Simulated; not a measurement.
# V_Cs in CsHgF3 (Pm-3m), charge +1

One charge state (+1) of a vacancy in CsHgF3 (Pm-3m), run in a cell of 40 host atoms with 1 Cs taken out.

Calculated with an electronic-structure code; plane-wave PAW DFT, PBEsol; relaxation and single points of a defect supercell at fixed charge in a uniform background.

## Step 1: The structure

The cell holds 39 atoms: 7 Cs, 8 Hg and 24 F. Cell: a = 9.143 Å, b = 9.143 Å, c = 9.143 Å, α = 90.0°, β = 90.0°, γ = 90.0°. It derives from CsHgF3 (space group Pm-3m). Nearest the centre at fractional (0.500, 0.500, 0.500): F39 at 3.23 Å, F28 at 3.23 Å, F35 at 3.23 Å, F29 at 3.23 Å, F19 at 3.23 Å, F20 at 3.23 Å, F15 at 3.23 Å, F9 at 3.23 Å. The cell carries charge +1.

The host's dielectric constants go in as inputs: 3.33 for the electrons alone, 15.26 with the ions, computed on the host (DFPT, PBEsol).

The cell's shortest repeat is 9.1 Å.

The total moment is held at 2 μB.

## Step 2: Relaxing the atoms, PBEsol

Random displacements of about 0.08 Å break the site symmetry at the start, so that the relaxation can reach a distorted minimum if there is one. Forces are taken at the zone centre alone. The cell holds 1 electron fewer than the neutral one, with a uniform background that keeps it neutral on the whole. The moment is locked at 2 μB to get this spin state; other moments, where tried, are runs of their own.

qp1_M2.relax/input.yaml reads:

```yaml
crystal:
  lattice:
    - [9.1429157, 0.0, 0.0]
    - [0.0, 9.1429157, 0.0]
    - [0.0, 0.0, 9.1429157]
  atoms:
    - { symbol: Cs, position: [0.0, 0.0, 0.0] }
    - { symbol: Hg, position: [0.25, 0.25, 0.25] }
    - { symbol: F, position: [0.0, 0.25, 0.25] }
    - { symbol: F, position: [0.25, 0.25, 0.0] }
    - { symbol: F, position: [0.25, 0.0, 0.25] }
    - { symbol: Cs, position: [0.0, 0.0, 0.5] }
    - { symbol: Hg, position: [0.25, 0.25, 0.75] }
    - { symbol: F, position: [0.0, 0.25, 0.75] }
    - { symbol: F, position: [0.25, 0.25, 0.5] }
    - { symbol: F, position: [0.25, 0.0, 0.75] }
    - { symbol: Cs, position: [0.0, 0.5, 0.0] }
    - { symbol: Hg, position: [0.25, 0.75, 0.25] }
    - { symbol: F, position: [0.0, 0.75, 0.25] }
    - { symbol: F, position: [0.25, 0.75, 0.0] }
    - { symbol: F, position: [0.25, 0.5, 0.25] }
    - { symbol: Cs, position: [0.0, 0.5, 0.5] }
    - { symbol: Hg, position: [0.25, 0.75, 0.75] }
    - { symbol: F, position: [0.0, 0.75, 0.75] }
    - { symbol: F, position: [0.25, 0.75, 0.5] }
    - { symbol: F, position: [0.25, 0.5, 0.75] }
    - { symbol: Cs, position: [0.5, 0.0, 0.0] }
    - { symbol: Hg, position: [0.75, 0.25, 0.25] }
    - { symbol: F, position: [0.5, 0.25, 0.25] }
    - { symbol: F, position: [0.75, 0.25, 0.0] }
    - { symbol: F, position: [0.75, 0.0, 0.25] }
    - { symbol: Cs, position: [0.5, 0.0, 0.5] }
    - { symbol: Hg, position: [0.75, 0.25, 0.75] }
    - { symbol: F, position: [0.5, 0.25, 0.75] }
    - { symbol: F, position: [0.75, 0.25, 0.5] }
    - { symbol: F, position: [0.75, 0.0, 0.75] }
    - { symbol: Cs, position: [0.5, 0.5, 0.0] }
    - { symbol: Hg, position: [0.75, 0.75, 0.25] }
    - { symbol: F, position: [0.5, 0.75, 0.25] }
    - { symbol: F, position: [0.75, 0.75, 0.0] }
    - { symbol: F, position: [0.75, 0.5, 0.25] }
    - { symbol: Hg, position: [0.75, 0.75, 0.75] }
    - { symbol: F, position: [0.5, 0.75, 0.75] }
    - { symbol: F, position: [0.75, 0.75, 0.5] }
    - { symbol: F, position: [0.75, 0.5, 0.75] }
  host:
    repeats: [2, 2, 2]
    atoms:
      - { symbol: Cs, position: [0.0, 0.0, 0.0] }
      - { symbol: Hg, position: [0.5, 0.5, 0.5] }
      - { symbol: F, position: [0.0, 0.5, 0.5] }
      - { symbol: F, position: [0.5, 0.5, 0.0] }
      - { symbol: F, position: [0.5, 0.0, 0.5] }
total_charge: 1
basis:
  ecutwfc: 420
  xc_grid: 2
hamiltonian:
  xc: pbesol
kpoints:
  mp_grid: { grid: [1, 1, 1] }
magnetization:
  spin_polarized: true
  initial_magnetization: 2
  spin_locking: { lock_magnetization: hard }
scf:
  occupations: { method: fixed }
  max_iter: 60
output:
  forces: true
  charged_corrections:
    epsilon: 3.33
    static_epsilon: 15.26
    defect_position: [0.5, 0.5, 0.5]
relax:
  f_tol: 0.01
  max_steps: 80
  random_displacement: { amplitude: 0.08, seed: 7925 }
checkpoint:
  write: "../qp1_M2.relax.run"
  compress: false
  write_wavefunctions: true
  write_every: 100000
```

The run is started by

```console
dft run input.yaml --threads 4 --pin off --max-ram 6594MiB --backend cpu --events-out ev --progress --plain --runs-dir out
```

Numbers of over 12 decimals in the logs are rounded to 6 here.

The program printed:

```text
[... repeated set-up lines and file paths are left out, and long positions are rounded to six places ...]
Engine: dft, aarch64-unknown-linux-gnu
Pseudopotentials: kind: paw
Pseudopotential: Cs, paw, valence charge 9, recommended cutoff 420 eV (normal), Cs.paw
Pseudopotential: Hg, paw, valence charge 20, recommended cutoff 420 eV (normal), Hg.paw
Pseudopotential: F, paw, valence charge 7, recommended cutoff 420 eV (normal), F.paw
Functional definition: PBEsol
  exchange = pbesol_x
  correlation = pbesol_c
Crystal: 39 atoms, lattice volume = 764.283 Å³
Basis set: ecut = 420 eV, 14939 PW (Γ), exchange–correlation on 128×128×128 points (8 copies of the dense FFT grid, shifted against one another)
Bands: 236, of which v1, the nominal top of the filled ones, is band 195 counted from 1 (194 counted from 0)
Symmetry: 1 space group operations
k-points: 1
Non-local potential: Cs, projectors of the file, l = 0: 3, l = 1: 2, l = 2: 2, l = 3: 2
Non-local potential: Hg, projectors of the file, l = 0: 3, l = 1: 2, l = 2: 2, l = 3: 1
Non-local potential: F, projectors of the file, l = 0: 2, l = 1: 2, l = 2: 1
PAW form: soft (Blöchl's): semilocal exchange-correlation on the pseudo side does not see the compensation charge
PAW frozen core: Cs, regenerated for the run's functional, and the local potential with it (the file was generated under x = pbe(κ = 0.804, μ = 0.219515), c = pbe(β = 0.066725))
PAW frozen core: Hg, regenerated for the run's functional, and the local potential with it (the file was generated under x = pbe(κ = 0.804, μ = 0.219515), c = pbe(β = 0.066725))
PAW frozen core: F, regenerated for the run's functional, and the local potential with it (the file was generated under x = pbe(κ = 0.804, μ = 0.219515), c = pbe(β = 0.066725))
PAW one-centre angular grid: Cs, 194 points (default); XC on 64 Gauss nodes
PAW one-centre angular grid: Hg, 590 points (default); XC on 64 Gauss nodes
PAW one-centre angular grid: F, 110 points (default); XC on 64 Gauss nodes
Initial density: superposition of atomic densities (chi_scale 0.1, normalization cell, long waves kept (reshape's long-wave potential 0.31 eV rms))
Starting moments: Σ|m| = 2 μB on 39 of 39 sites
Initial wavefunctions: pseudopotential atomic-orbital guess
Functional: x = pbesol(κ = 0.804, μ = 0.123457), c = pbesol(β = 0.046)
SCF iter   1: F=—  HF=-167735.839962 eV  |F-HF|=—  |Δ(HF+E_count)|=         —  Δρ=1.03e-1 (↑9.64e-2 ↓1.03e-1)  dr2=2.73e2  dr2_m=3.30e-1  M=2.000 μB ∫|m|=2.165 μB  β_m=0.30  ethr=3.10e-3  ⟨swp⟩=4.5  Hψ=1475  notcnv=0  defer=74
preconditioner: auto → Resta (q_TF=auto, 2.439 Å⁻¹)  ε∞=4.3  [insulator: Δε(μ)=0.033 eV  Ē_g=13.410 eV  n_scr=178 (ndim 8)  ℏωp=24.3 eV  f_vac=0.077  ε∞_Penn≈4.3]
spin=Collinear: Resta preconditioning applied to the charge; magnetization (m = ρ↑ − ρ↓) channel mixes plain (no charge-response kernel on spin).
[...]
SCF iter   7: F=—  HF=-167667.604973 eV  |F-HF|=—  |Δ(HF+E_count)|=   1.97e-2  Δρ=1.35e-2 (↑2.77e-3 ↓1.35e-2)  dr2=2.78e0  dr2_m=2.46e-1  M=2.000 μB ∫|m|=2.330 μB  β_m=0.34  ethr=5.78e-4  ⟨swp⟩=2.0  Hψ=411  notcnv=0  defer=77
SCF iter   8: F=—  HF=-167667.442762 eV  |F-HF|=—  |Δ(HF+E_count)|=   1.62e-1  Δρ=1.16e-2 (↑1.61e-3 ↓1.16e-2)  dr2=1.93e0  dr2_m=2.16e-1  M=2.000 μB ∫|m|=2.350 μB  β_m=0.38  ethr=5.78e-4  ⟨swp⟩=2.0  Hψ=527  notcnv=0  defer=74
SCF iter   9: F=—  HF=-167667.387643 eV  |F-HF|=—  |Δ(HF+E_count)|=   5.51e-2  Δρ=1.03e-2 (↑1.43e-3 ↓1.03e-2)  dr2=1.32e0  dr2_m=1.74e-1  M=2.000 μB ∫|m|=2.320 μB  β_m=0.33  ethr=4.94e-4  ⟨swp⟩=1.5  Hψ=407  notcnv=0  defer=75
SCF iter  10: F=—  HF=-167667.380335 eV  |F-HF|=—  |Δ(HF+E_count)|=   7.31e-3  Δρ=9.29e-3 (↑1.14e-3 ↓9.29e-3)  dr2=8.04e-1  dr2_m=1.39e-1  M=2.000 μB ∫|m|=2.321 μB  β_m=0.25  ethr=3.40e-4  ⟨swp⟩=1.0  Hψ=406  notcnv=0  defer=72
[...]
SCF iter  51: F=—  HF=-167667.346009 eV  |F-HF|=—  |Δ(HF+E_count)|=   5.93e-5  Δρ=2.70e-3 (↑2.25e-4 ↓2.70e-3)  dr2=9.22e-2  dr2_m=1.28e-2  M=2.000 μB ∫|m|=2.298 μB  β_m=0.00  ethr=2.96e-5  ⟨swp⟩=1.0  Hψ=406  notcnv=0  defer=66
SCF iter  52: F=—  HF=-167667.346033 eV  |F-HF|=—  |Δ(HF+E_count)|=   2.38e-5  Δρ=4.52e-3 (↑2.23e-4 ↓4.52e-3)  dr2=2.38e-1  dr2_m=3.53e-2  M=2.000 μB ∫|m|=2.301 μB  β_m=0.00  ethr=2.36e-5  ⟨swp⟩=1.0  Hψ=406  notcnv=0  defer=66  recentre
SCF iter  53: F=—  HF=-167667.346071 eV  |F-HF|=—  |Δ(HF+E_count)|=   3.80e-5  Δρ=5.14e-3 (↑2.22e-4 ↓5.14e-3)  dr2=2.92e-1  dr2_m=4.69e-2  M=2.000 μB ∫|m|=2.304 μB  β_m=0.00  ethr=2.36e-5  ⟨swp⟩=1.0  Hψ=406  notcnv=0  defer=66
SCF iter  54: F=—  HF=-167667.346027 eV  |F-HF|=—  |Δ(HF+E_count)|=   4.39e-5  Δρ=3.84e-3 (↑2.19e-4 ↓3.84e-3)  dr2=1.50e-1  dr2_m=2.64e-2  M=2.000 μB ∫|m|=2.298 μB  β_m=0.00  ethr=2.36e-5  ⟨swp⟩=1.0  Hψ=406  notcnv=0  defer=66
SCF iter  55: F=—  HF=-167667.346867 eV  |F-HF|=—  |Δ(HF+E_count)|=   8.40e-4  Δρ=7.57e-3 (↑2.14e-4 ↓7.57e-3)  dr2=4.19e-1  dr2_m=1.01e-1  M=2.000 μB ∫|m|=2.325 μB  β_m=0.00  ethr=2.36e-5  ⟨swp⟩=1.0  Hψ=406  notcnv=0  defer=66  recentre
SCF iter  56: F=—  HF=-167667.346350 eV  |F-HF|=—  |Δ(HF+E_count)|=   5.17e-4  Δρ=6.97e-3 (↑2.15e-4 ↓6.97e-3)  dr2=5.77e-1  dr2_m=8.44e-2  M=2.000 μB ∫|m|=2.312 μB  β_m=0.00  ethr=2.36e-5  ⟨swp⟩=1.0  Hψ=406  notcnv=0  defer=66
SCF iter  57: F=—  HF=-167667.346204 eV  |F-HF|=—  |Δ(HF+E_count)|=   1.46e-4  Δρ=5.07e-3 (↑2.15e-4 ↓5.07e-3)  dr2=2.90e-1  dr2_m=4.46e-2  M=2.000 μB ∫|m|=2.303 μB  β_m=0.00  ethr=2.36e-5  ⟨swp⟩=1.0  Hψ=406  notcnv=0  defer=66
SCF iter  58: F=—  HF=-167667.348768 eV  |F-HF|=—  |Δ(HF+E_count)|=   2.56e-3  Δρ=8.23e-3 (↑2.05e-4 ↓8.23e-3)  dr2=5.69e-1  dr2_m=1.17e-1  M=2.000 μB ∫|m|=2.325 μB  β_m=0.00  ethr=2.36e-5  ⟨swp⟩=1.0  Hψ=886  notcnv=0
SCF iter  59: F=—  HF=-167667.348244 eV  |F-HF|=—  |Δ(HF+E_count)|=   5.23e-4  Δρ=6.55e-3 (↑2.06e-4 ↓6.55e-3)  dr2=4.02e-1  dr2_m=7.37e-2  M=2.000 μB ∫|m|=2.312 μB  β_m=0.00  ethr=2.36e-5  ⟨swp⟩=1.0  Hψ=886  notcnv=0
SCF iter  60: F=—  HF=-167667.348028 eV  |F-HF|=—  |Δ(HF+E_count)|=   2.16e-4  Δρ=5.09e-3 (↑2.07e-4 ↓5.09e-3)  dr2=2.65e-1  dr2_m=4.53e-2  M=2.000 μB ∫|m|=2.307 μB  β_m=0.00  ethr=2.36e-5  ⟨swp⟩=1.0  Hψ=886  notcnv=0
Error: did not converge after 60 iterations: dr2 = 2.65e-1 (threshold 2.50e-6), under the density mixer `msr1`, which `scf.mixing.algorithm: auto` chose by the deck's other keys (type `scf.mixing.algorithm: msr1` to keep it); [...]
```

Run time: 29 s. Hardware: 4 threads of Arm Neoverse V2, shared host; peak memory 1.2 GiB.

In the SCF lines HF is the Harris–Foulkes energy and dr2 the Hartree energy of the density residual, in eV; the loop may stop once dr2 is under the threshold and the program's other checks hold. Hψ counts applications of the Hamiltonian.

Residual by cycle:

cycle, log10 residual and a bar from the least value:
```
        1        2.4 ##############################
        6        0.4 #########
       12        0.1 ######
       17        0.0 ######
       22       -0.3 ###
       28       -0.2 ###
       33       -0.3 ###
       39       -0.5 #
       44       -0.5 
       49       -0.4 #
       55       -0.4 ##
       60       -0.6
```

The run stopped without converging, so none of its numbers is a property of the system.

After 60 cycles the residual stands at 0.27, against 0.75 at cycle 31 and a least value of 0.092. The cap of 60 cycles in the input ended the loop.

The program's message: “Error: did not converge after 60 iterations: dr2 = 2.65e-1 (threshold 2.50e-6), under the density mixer `msr1`, which `scf.mixing.algorithm: auto` chose by the deck's other keys (type `scf.mixing.algo …”

(Part 1 of 3 ends here.)

[Logs are printed without paths, hosts, clocks, repeated set-up lines and the standing remarks that a program may print on its own settings, such as how far it seeks lower states.]

[Hosts, paths, dates, database ids (printed as entryN), source tags and the programs' standing remarks are cut or masked in the printed files.]

[A defect's name tells the site on which it was built; relaxed atoms can leave that site.]

[For some hosts the program warned that the k-mesh of the response run may be too coarse for force constants and the static dielectric constant; such warnings are not shown here.]
